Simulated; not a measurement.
# Relaxing K2LiAlF6(110) slab with NH3 (100 atoms)

Wanted: the relaxed structure of K2LiAlF6(110) slab with NH3 (100 atoms) and its electronic structure.

Main program and level: unnamed code; Kohn-Sham DFT, PBE+D3(BJ), PAW (set soft_2), plane waves.

## 1. The structure

The cell holds 100 atoms: 16 K, 8 Li, 8 Al, 48 F, 5 N and 15 H. Its edges and angles: a = 7.842 Å, b = 11.090 Å, c = 28.281 Å, α = 90.0°, β = 90.0°, γ = 90.0°. It derives from K2LiAlF6 (Fm-3m, COD entry). Fm-3m (COD entry) K2LiAlF6 (cell 7.842, 7.842, 7.842, 90, 90, 90), (110) slab of 2 repeat layers, 1 x 1 surface cells, 16 Å of vacuum; atoms within 3.33 Å of the bottom held; 5 NH3 on top sites; displaced by a Gaussian of 0.03 Å. Regions: slab, 80 atoms (16 K, 8 Li, 8 Al and 48 F); NH3 adsorbates, 20 atoms (5 N and 15 H). Vacuum lies along c.

## 2. Single point at the start

A single point comes first, to see the forces before anything moves.

Contents of input.yaml:

```yaml
crystal:
  lattice:
    - [7.842, 0.0, 0.0]
    - [0.0, 11.09026, 0.0]
    - [0.0, 0.0, 28.281]
  atoms:
    - { symbol: K, position: [0.24752, 0.75126, 0.32921] }
    - { symbol: K, position: [0.24888, 0.24601, 0.32873] }
    - { symbol: K, position: [0.7495, 0.49483, 0.42642] }
    - { symbol: K, position: [0.75131, 0.99627, 0.42505] }
    - { symbol: K, position: [0.75097, 0.25313, 0.3289] }
    - { symbol: K, position: [0.74915, 0.74474, 0.3279] }
    - { symbol: K, position: [0.25415, 0.50191, 0.42702] }
    - { symbol: K, position: [0.24965, 0.0002, 0.4257] }
    - { symbol: Li, position: [0.99659, 0.74979, 0.42564] }
    - { symbol: Li, position: [0.00152, 0.25585, 0.42402] }
    - { symbol: Li, position: [0.50619, 0.00248, 0.32778] }
    - { symbol: Li, position: [0.49992, 0.50055, 0.32905] }
    - { symbol: Al, position: [0.001, 0.99763, 0.32926] }
    - { symbol: Al, position: [0.49825, 0.24672, 0.42561] }
    - { symbol: Al, position: [0.50354, 0.75515, 0.42407] }
    - { symbol: Al, position: [0.00518, 0.50222, 0.32982] }
    - { symbol: F, position: [0.00045, 0.88281, 0.37433] }
    - { symbol: F, position: [0.00189, 0.11966, 0.28127] }
    - { symbol: F, position: [0.99398, 0.11638, 0.37352] }
    - { symbol: F, position: [0.00114, 0.88463, 0.28374] }
    - { symbol: F, position: [0.77053, 0.99687, 0.32667] }
    - { symbol: F, position: [0.22935, 0.99763, 0.3279] }
    - { symbol: F, position: [0.4988, 0.13891, 0.47093] }
    - { symbol: F, position: [0.50395, 0.36733, 0.38165] }
    - { symbol: F, position: [0.50123, 0.36501, 0.47261] }
    - { symbol: F, position: [0.49047, 0.13257, 0.38228] }
    - { symbol: F, position: [0.27123, 0.24894, 0.4242] }
    - { symbol: F, position: [0.7279, 0.25065, 0.42595] }
    - { symbol: F, position: [0.50286, 0.63366, 0.47062] }
    - { symbol: F, position: [0.508, 0.86686, 0.37911] }
    - { symbol: F, position: [0.50201, 0.86778, 0.47108] }
    - { symbol: F, position: [0.50649, 0.63647, 0.37824] }
    - { symbol: F, position: [0.26139, 0.75157, 0.4265] }
    - { symbol: F, position: [0.73339, 0.74991, 0.42797] }
    - { symbol: F, position: [0.99472, 0.38255, 0.37312] }
    - { symbol: F, position: [0.99431, 0.62017, 0.28119] }
    - { symbol: F, position: [0.99389, 0.61549, 0.37355] }
    - { symbol: F, position: [0.0126, 0.38429, 0.28316] }
    - { symbol: F, position: [0.77026, 0.49933, 0.32656] }
    - { symbol: F, position: [0.23795, 0.49914, 0.32707] }
    - { symbol: K, position: [0.25103, 0.24488, 0.52451] }
    - { symbol: K, position: [0.2543, 0.75102, 0.52316] }
    - { symbol: K, position: [0.75571, 0.00385, 0.62387] }
    - { symbol: K, position: [0.74488, 0.49335, 0.62185] }
    - { symbol: K, position: [0.75078, 0.75273, 0.52639] }
    - { symbol: K, position: [0.74809, 0.24847, 0.52465] }
    - { symbol: K, position: [0.25037, 0.0069, 0.62148] }
    - { symbol: K, position: [0.25746, 0.50144, 0.62323] }
    - { symbol: Li, position: [0.99913, 0.2504, 0.62272] }
    - { symbol: Li, position: [0.99524, 0.74682, 0.62466] }
    - { symbol: Li, position: [0.5023, 0.49798, 0.52346] }
    - { symbol: Li, position: [0.50111, 0.00152, 0.52434] }
    - { symbol: Al, position: [0.99583, 0.5039, 0.52503] }
    - { symbol: Al, position: [0.50345, 0.74785, 0.6242] }
    - { symbol: Al, position: [0.49953, 0.24647, 0.6222] }
    - { symbol: Al, position: [0.00464, 0.99881, 0.52388] }
    - { symbol: F, position: [0.00377, 0.38294, 0.56976] }
    - { symbol: F, position: [0.00184, 0.61363, 0.47939] }
    - { symbol: F, position: [0.99978, 0.61332, 0.56909] }
    - { symbol: F, position: [0.00165, 0.38677, 0.47845] }
    - { symbol: F, position: [0.7715, 0.50355, 0.52449] }
    - { symbol: F, position: [0.22648, 0.49915, 0.52424] }
    - { symbol: F, position: [0.49914, 0.63466, 0.66811] }
    - { symbol: F, position: [0.50122, 0.86619, 0.57574] }
    - { symbol: F, position: [0.50062, 0.86574, 0.66698] }
    - { symbol: F, position: [0.49744, 0.63119, 0.57769] }
    - { symbol: F, position: [0.26658, 0.7534, 0.62065] }
    - { symbol: F, position: [0.7243, 0.75331, 0.62354] }
    - { symbol: F, position: [0.50339, 0.13564, 0.66695] }
    - { symbol: F, position: [0.50201, 0.3628, 0.57835] }
    - { symbol: F, position: [0.50335, 0.36309, 0.66514] }
    - { symbol: F, position: [0.50388, 0.13494, 0.57799] }
    - { symbol: F, position: [0.26902, 0.25363, 0.62241] }
    - { symbol: F, position: [0.7321, 0.24676, 0.62113] }
    - { symbol: F, position: [0.99785, 0.88526, 0.56837] }
    - { symbol: F, position: [2.0e-05, 0.11068, 0.48131] }
    - { symbol: F, position: [0.99738, 0.12193, 0.56838] }
    - { symbol: F, position: [0.99656, 0.88632, 0.47923] }
    [... 16 atom lines left out ...]
    - { symbol: H, position: [0.6491, 0.5376, 0.71678] }
    - { symbol: H, position: [0.74813, 0.41346, 0.71679] }
    - { symbol: "N", position: [0.25685, 0.49897, 0.70394] }
    - { symbol: H, position: [0.27508, 0.41334, 0.71786] }
    - { symbol: H, position: [0.33652, 0.56151, 0.71846] }
    - { symbol: H, position: [0.12996, 0.52375, 0.71747] }
kpoints:
  mp_grid: { grid: [2, 1, 1] }
hamiltonian:
  xc: pbe
  dispersion: d3bj
scf:
  occupations: { method: fermi_dirac, width: 0.05 }
output:
  forces: true
```

The run is started by

```console
$ dft run input.yaml --threads 4 --pin off --max-ram 8192MiB --backend cpu --events-out ev --progress --plain --runs-dir out
```

Numbers of over 12 decimals in the logs are rounded to 6 here.

The log of the run:

```text
Engine: dft, aarch64-unknown-linux-gnu
Pseudopotentials: kind: paw
Pseudopotential: K, paw, valence charge 9, recommended cutoff 420 eV (normal), K.paw
Pseudopotential: Li, paw, valence charge 3, recommended cutoff 420 eV (normal), Li.paw
Pseudopotential: Al, paw, valence charge 3, recommended cutoff 420 eV (normal), Al.paw
Pseudopotential: F, paw, valence charge 7, recommended cutoff 420 eV (normal), F.paw
Pseudopotential: N, paw, valence charge 5, recommended cutoff 420 eV (normal), N.paw
Pseudopotential: H, paw, valence charge 1, recommended cutoff 420 eV (normal), H.paw
[... 5 lines on functional and potentials left out ...]
Crystal: 100 atoms, lattice volume = 2459.593 Å³
Basis set: ecut = 420 eV, 48101 PW (Γ), exchange–correlation on 108×150×384 points (8 copies of the dense FFT grid, shifted against one another)
Bands: 384, of which v1, the nominal top of the filled ones, is band 284 counted from 1 (283 counted from 0)
Symmetry: 1 space group operations
Space group: P1 (ITA 1), of the structure as read, at distance tolerance 1.3e-4 Å
k-points: 2
[... 13 lines on functional and potentials left out ...]
Initial density: superposition of atomic densities (neutral atoms: chi_scale 0, normalization atom), corrected by the library's trained network
Initial wavefunctions: pseudopotential atomic-orbital guess
Functional: x = pbe(κ = 0.804, μ = 0.219515), c = pbe(β = 0.066725)
SCF iter   1: F=—  HF=-71629.189085 eV  |F-HF|=—  |Δ(HF+E_count)|=         —  Δρ=1.85e-3  dr2=1.98e-1  ethr=1.77e-3  ⟨swp⟩=6.0  Hψ=3384  notcnv=0  defer=143
preconditioner: auto → Resta (q_TF=auto, 2.137 Å⁻¹)  ε∞=2.0  [insulator: Δε(μ)=3.738 eV  Ē_g=16.791 eV  σ=0.050 eV  W_gap=1.00  n_scr=408 (ndim 8)  ℏωp=17.1 eV  f_vac=0.542  D(μ)=0.00/eV (n_scr^D=0)  ε∞_Penn≈2.0  vacuum switching on, ρ_ref=2.0e-2 e/Å³]
SCF iter   2: F=—  HF=-71629.152222 eV  |F-HF|=—  |Δ(HF+E_count)|=   3.69e-2  Δρ=9.09e-4  dr2=4.54e-2  ethr=3.49e-5  ⟨swp⟩=2.0  Hψ=1319  notcnv=0  defer=185
SCF iter   3: F=—  HF=-71629.142527 eV  |F-HF|=—  |Δ(HF+E_count)|=   9.70e-3  Δρ=6.11e-4  dr2=8.92e-3  ethr=7.99e-6  ⟨swp⟩=2.0  Hψ=1038  notcnv=0  defer=75
automatic band count: iteration 3 solves 329 bands in place of 384: the levels show a gap, and the empty bands left out lie too high to hold charge; the band table lists the bands solved (type scf.n_extra_bands for more)
SCF iter   4: F=—  HF=-71629.140329 eV  |F-HF|=—  |Δ(HF+E_count)|=   2.20e-3  Δρ=1.65e-4  dr2=4.97e-4  ethr=1.57e-6  ⟨swp⟩=2.0  Hψ=1206  notcnv=0  defer=82
SCF iter   5: F=—  HF=-71629.140259 eV  |F-HF|=—  |Δ(HF+E_count)|=   7.01e-5  Δρ=7.08e-5  dr2=7.47e-5  ethr=8.76e-8  ⟨swp⟩=2.0  Hψ=1016  notcnv=0  defer=82
SCF iter   6: F=—  HF=-71629.138772 eV  |F-HF|=—  |Δ(HF+E_count)|=   1.49e-3  Δρ=2.83e-5  dr2=1.16e-5  ethr=1.32e-8  ⟨swp⟩=2.5  Hψ=1145  notcnv=0  defer=82
SCF iter   7: F=—  HF=-71629.138775 eV  |F-HF|=—  |Δ(HF+E_count)|=   3.47e-6  Δρ=8.13e-6  dr2=8.16e-7  ethr=2.05e-9  ⟨swp⟩=2.0  Hψ=1048  notcnv=0  defer=82
SCF iter   8: F=—  HF=-71629.138776 eV  |F-HF|=—  |Δ(HF+E_count)|=   7.62e-7  Δρ=3.93e-6  dr2=2.12e-7  ethr=1.44e-10  ⟨swp⟩=2.5  Hψ=1157  notcnv=0  defer=82
SCF iter   9: F=-71629.138776 eV  HF=-71629.138776 eV  |F-HF|=6.18e-9  |Δ(HF+E_count)|=   4.56e-8  Δρ=6.70e-7  dr2=5.66e-9  ethr=1.76e-11  ⟨swp⟩=4.0  Hψ=2272  notcnv=0
SCF 1 converged in 9 iterations: F = -71629.138776 eV  dr2 = 5.66e-9
  greatest PAW one-centre occupation: 1.000 electrons in one spin orbital (limit 2), on the Li atom at site 48 (counted from 0), in its partial waves of l = 0
SCF converged after 9 iterations
Free energy (F): -71629.138776 eV
Harris-Foulkes:  -71629.138776 eV  (|F-HF|=6.18e-9)
Internal energy: -71629.138776 eV  (E = F + TS)
E sigma→0 (E₀):  -71629.138776 eV
Fermi energy:    0.268067 eV
--- Per-component energies (eV) ---
  E_band       = -6823.495834
  E_kinetic    = 15354.228045
  E_local      = -554239.465052  (includes V_loc(G=0)·N_el)
  E_nonlocal   = 3794.262867
  E_hartree    = 270338.132552
  E_xc         = -6887.689425
  E_vxc        = -8518.555146  (∫ρ·V_xc dr)
  E_paw        = -26703.985040  (= ΣΔE_a)
  E_vpaw       = -3890.305744  (= ΣTr[D̂ρ^β])
  E_aug_tail   = 0.079981  (compensation charges beyond the density's cutoff)
  E_ewald      = 226726.362697
  E_disp       = -11.065403  (pairwise vdW)
  E_smearing   = -0.000000  (= −TS)
  E_closure    = -0.000000  (closes the sum)
  Σ components = -71629.138776   (vs F -71629.138776, Δ=0.00e0)
--- Forces (eV/Å), atoms counted from 1 ---
  atom   1  K     -0.77884237    -0.04018055    -0.61498194
  atom   2  K     -0.82984277     0.13921884    -0.64047834
  atom   3  K      0.08636252     0.15700674     0.15035524
  atom   4  K      0.18121121     0.22540535     0.28952128
  atom   5  K      0.83582539    -0.03820115    -0.59968059
  atom   6  K      0.88967941     0.08561659    -0.64303262
  atom   7  K     -0.12235773    -0.06354622     0.18371839
  atom   8  K     -0.20299991     0.00382483     0.17026305
  atom   9  Li     0.01180061    -0.01317228     0.11794567
  atom  10  Li    -0.04505281    -0.01417007     0.13634779
  atom  11  Li     0.04673024    -0.07943096     0.86725710
  atom  12  Li     0.03842164    -0.03145484     0.85934613
  atom  13  Al    -0.26338935     0.65414852    -3.42742022
  atom  14  Al     0.29432687     1.30323899     0.91434572
[...]
atom  99  H      0.38225819    -0.21523198    -0.04082831
  atom 100  H      2.07578222    -0.53348677    -0.47047184
  max |Σ_I F_I| component: 4.98e-4 eV/Å
```

Elapsed: 40 s, on 4 threads of Arm Neoverse V2, shared host; peak memory 4.9 GiB; 2.6 min of CPU time.

The column dr2 measures how far the density is from self-consistency, as an energy; F and HF (Harris–Foulkes) agree once it is small.

The program notes that it cut back its work space to fit the memory limit.

Read from the output:

| Item | Value |
| --- | --- |
| free energy | -71629.1388 eV |
| free energy per atom | -716.2914 eV/atom |
| SCF cycles | 9 |
| r.m.s. force component | 0.9923 eV/Å |
| longest force | 5.119 eV/Å |
| Fermi energy | 0.2681 eV |

The r.m.s. force component of 0.99 eV/Å sets the starting point.

Neighbours are counted within 3.23 Å (F-K), 2.33 Å (F-Al), 2.46 Å (F-Li), 3.21 Å (K-N), 1.27 Å (H-N), 2.33 Å (Li-N).

Length of the force by element and coordination:

```
element  coordination  atoms  mean length of the force (eV/Å)  spread  least   most
     Al           all      8                             2.15    1.02   1.10   4.19
      F           all     48                            0.941   0.476  0.200   1.99
      F             3      8                            0.816   0.397  0.200   1.43
      F             5      8                             1.35   0.489  0.469   1.99
      F             6     32                            0.868   0.434  0.232   1.94
      H           all     15                             1.45   0.758  0.339   2.80
      K           all     16                            0.946   0.922  0.113   3.02
      K             9      5                            0.971   0.154  0.672   1.10
      K            10      3                             2.73   0.210   2.53   3.02
      K            12      8                            0.261  0.0994  0.113  0.423
     Li           all      8                             1.47    1.86  0.119   5.04
     Li             4      2                            0.867  0.0057  0.861  0.872
     Li             5      2                             4.63   0.410   4.22   5.04
     Li             6      4                            0.182  0.0581  0.119  0.271
      N           all      5                             4.01   0.825   3.03   5.12
```

## 3. Relaxation

The atoms are relaxed in the fixed cell, aiming at the force tolerance of the input.

input.yaml, as its differences from that of step 2:

```diff
@@ -16 +16,6 @@
   forces: true
+relax:
+  f_tol: 0.03
+  max_steps: 60
+  constraints:
+    - { sites: [0, 1, 4, 5, 10, 11, 12, 15, 16, 17, 18, 19, 20, 21, 23, 25, 29, 31, 34, 35, 36, 37, 38, 39], fix: xyz }
```

The log of the run:

```text
[...]
Crystal: 100 atoms, lattice volume = 2459.593 Å³
Basis set: ecut = 420 eV, 48101 PW (Γ), exchange–correlation on 108×150×384 points (8 copies of the dense FFT grid, shifted against one another)
Bands: 384, of which v1, the nominal top of the filled ones, is band 284 counted from 1 (283 counted from 0)
Symmetry: 1 space group operations
[...]
k-points: 2
[...]
SCF iter   1: F=—  HF=-71629.189087 eV  |F-HF|=—  |Δ(HF+E_count)|=         —  Δρ=1.85e-3  dr2=1.98e-1  ethr=1.77e-3  ⟨swp⟩=6.0  Hψ=3384  notcnv=0  defer=143
[...]
SCF iter   6: F=-71629.138772 eV  HF=-71629.138774 eV  |F-HF|=2.25e-6  |Δ(HF+E_count)|=   4.26e-6  Δρ=2.53e-5  dr2=9.69e-6  ethr=3.96e-9  ⟨swp⟩=5.0  Hψ=2348  notcnv=0
SCF 1 converged in 6 iterations: F = -71629.138772 eV  dr2 = 9.69e-6
[...]
relax step   1: F+E_penalty+E_count = -71629.13877186 eV  Δ(F+E_penalty+E_count) = +0.000e0 eV  max|allowed force component| = 5.041e0 eV/Å  Δτ_max = 0.0000 Å  (6 SCF iters, dr2 threshold 2.25e-5 eV, accepted)
[...]
relax step   2: F+E_penalty+E_count = -71632.66563544 eV  Δ(F+E_penalty+E_count) = -3.527e0 eV  max|allowed force component| = 2.716e0 eV/Å  Δτ_max = 0.1997 Å  (6 SCF iters, dr2 threshold 1.00e-4 eV, accepted)
[...]
relax step   3: F+E_penalty+E_count = -71634.16671624 eV  Δ(F+E_penalty+E_count) = -1.501e0 eV  max|allowed force component| = 1.131e0 eV/Å  Δτ_max = 0.1950 Å  (6 SCF iters, dr2 threshold 1.00e-4 eV, accepted)
relax step   4: F+E_penalty+E_count = -71634.79735128 eV  Δ(F+E_penalty+E_count) = -6.306e-1 eV  max|allowed force component| = 7.651e-1 eV/Å  Δτ_max = 0.1948 Å  (5 SCF iters, dr2 threshold 1.00e-4 eV, accepted)
relax step   5: F+E_penalty+E_count = -71635.13024235 eV  Δ(F+E_penalty+E_count) = -3.329e-1 eV  max|allowed force component| = 7.290e-1 eV/Å  Δτ_max = 0.1948 Å  (6 SCF iters, dr2 threshold 1.00e-4 eV, accepted)
relax step   6: F+E_penalty+E_count = -71635.34001153 eV  Δ(F+E_penalty+E_count) = -2.098e-1 eV  max|allowed force component| = 6.840e-1 eV/Å  Δτ_max = 0.1949 Å  (5 SCF iters, dr2 threshold 1.00e-4 eV, accepted)
relax step   7: F+E_penalty+E_count = -71635.49979552 eV  Δ(F+E_penalty+E_count) = -1.598e-1 eV  max|allowed force component| = 4.761e-1 eV/Å  Δτ_max = 0.2000 Å  (6 SCF iters, dr2 threshold 1.00e-4 eV, accepted)
relax step   8: F+E_penalty+E_count = -71635.59936124 eV  Δ(F+E_penalty+E_count) = -9.957e-2 eV  max|allowed force component| = 3.328e-1 eV/Å  Δτ_max = 0.2000 Å  (6 SCF iters, dr2 threshold 1.00e-4 eV, accepted)
relax step   9: F+E_penalty+E_count = -71635.70111167 eV  Δ(F+E_penalty+E_count) = -1.018e-1 eV  max|allowed force component| = 1.520e-1 eV/Å  Δτ_max = 0.2000 Å  (6 SCF iters, dr2 threshold 5.37e-5 eV, accepted)
relax step  10: F+E_penalty+E_count = -71635.75497655 eV  Δ(F+E_penalty+E_count) = -5.386e-2 eV  max|allowed force component| = 5.531e-2 eV/Å  Δτ_max = 0.2000 Å  (7 SCF iters, dr2 threshold 4.82e-6 eV, accepted)
relax step  11: F+E_penalty+E_count = -71635.59910165 eV  Δ(F+E_penalty+E_count) = +1.559e-1 eV  max|allowed force component| = 1.019e0 eV/Å  Δτ_max = 0.2000 Å  (9 SCF iters, rejected (line search))
relax step  12: F+E_penalty+E_count = -71635.76561577 eV  Δ(F+E_penalty+E_count) = -1.064e-2 eV  max|allowed force component| = 2.748e-2 eV/Å  Δτ_max = 0.1000 Å  (9 SCF iters, accepted)
relax step  13: F+E_penalty+E_count = -71635.76813995 eV  Δ(F+E_penalty+E_count) = -2.524e-3 eV  max|allowed force component| = 1.831e-1 eV/Å  Δτ_max = 0.0976 Å  (9 SCF iters, accepted)
relax step  14: F+E_penalty+E_count = -71635.76965996 eV  Δ(F+E_penalty+E_count) = -1.520e-3 eV  max|allowed force component| = 5.730e-2 eV/Å  Δτ_max = 0.0267 Å  (5 SCF iters, dr2 threshold 8.28e-6 eV, accepted)
[...]
relax step  15: F+E_penalty+E_count = -71635.77101513 eV  Δ(F+E_penalty+E_count) = -1.355e-3 eV  max|allowed force component| = 1.218e-2 eV/Å  Δτ_max = 0.0367 Å  (8 SCF iters, accepted)
SCF converged after 8 iterations
Free energy (F): -71635.771015 eV
[...]
Internal energy: -71635.771015 eV  (E = F + TS)
E sigma→0 (E₀):  -71635.771015 eV
Fermi energy:    0.601615 eV
[...]
--- Forces (eV/Å), atoms counted from 1 ---
  atom   1  K     -0.69045615     0.00389899    -0.61934961
  atom   2  K     -0.80324480     0.10683355    -0.57876589
  atom   3  K     -0.00019723     0.00000091     0.00018441
  atom   4  K     -0.00018763     0.00006864     0.00048890
  atom   5  K      0.80219217    -0.06325077    -0.57997204
  atom   6  K      0.80735488     0.14788494    -0.62309425
  atom   7  K     -0.00090458    -0.00057112     0.00053082
  atom   8  K      0.00083375     0.00082452    -0.00029139
  atom   9  Li     0.00057636     0.00136134    -0.00045320
  atom  10  Li     0.00090824    -0.00125471     0.00042110
  atom  11  Li     0.04903394    -0.14438616     0.96582255
  atom  12  Li     0.04002435     0.00688140     0.86624585
  atom  13  Al    -0.27592889     0.61665363    -3.49876704
  atom  14  Al    -0.00104888    -0.00251842     0.00043700
[...]
atom  99  H     -0.00610112    -0.00340672    -0.00113822
  atom 100  H      0.00510467    -0.00260369     0.00253311
  max |Σ_I F_I| component: 4.91e-4 eV/Å
--- Relaxed structure (15 steps of the walk, 14 accepted, 0 SCFs on fresh bases) ---
  F+E_penalty+E_count = -71635.77101513 eV   max|allowed force component| = 1.218e-2 eV/Å
  atoms:
    - { symbol: K, position: [0.247520, 0.75126, 0.329210] }
    - { symbol: K, position: [0.248880, 0.246010, 0.32873] }
    - { symbol: K, position: [0.753109, 0.499474, 0.427618] }
    - { symbol: K, position: [0.753362, 1.000710, 0.427718] }
[...]
- { symbol: H, position: [0.209995, 0.499902, 0.763280] }
```

The job ended after 8.8 min (4 threads; peak memory 4.9 GiB; 34 min of CPU time).

The steps of the relaxation:

```
step  energy less that of the first step (eV)  largest force component, free atoms (eV/Å)
   1                                   0.0000                          5.0408
   2                                  -3.5269                          2.7162
   3                                  -5.0279                          1.1308
   4                                  -5.6586                          0.7651
   5                                  -5.9915                          0.7290
   6                                  -6.2012                          0.6840
   7                                  -6.3610                          0.4761
   8                                  -6.4606                          0.3328
   9                                  -6.5623                          0.1520
  10                                  -6.6162                          0.0553
  11                                  -6.4603                          1.0194
  12                                  -6.6268                          0.0275
  13                                  -6.6294                          0.1831
  14                                  -6.6309                          0.0573
  15                                  -6.6322                          0.0122
```

Relaxation step 11 was tried and not accepted.

The atoms that moved most (Å):

```
atom      dx      dy     dz  length
 H84  -0.771   0.245  1.398   1.615
 H94  -0.613  -0.353  1.363   1.536
H100   0.628  -0.265  1.296   1.464
 N93  -0.025   0.033  0.772   0.773
 H91   0.510   0.474  0.328   0.769
 N81  -0.068   0.002  0.721   0.724
 N97  -0.035   0.009  0.714   0.715
 H92  -0.537   0.192  0.384   0.687
```

The relaxation changed the energy by -66.3 meV/atom, and atoms moved by 0.36 Å r.m.s., 1.6 Å at most.

[end of part 1 of 2]

[Logs are printed without paths, hosts, clocks, repeated set-up lines and the standing remarks that a program may print on its own settings, such as how far it seeks lower states.]

[Hosts, paths, dates, database ids (printed as entryN), source tags and the programs' standing remarks are cut or masked in the printed files.]
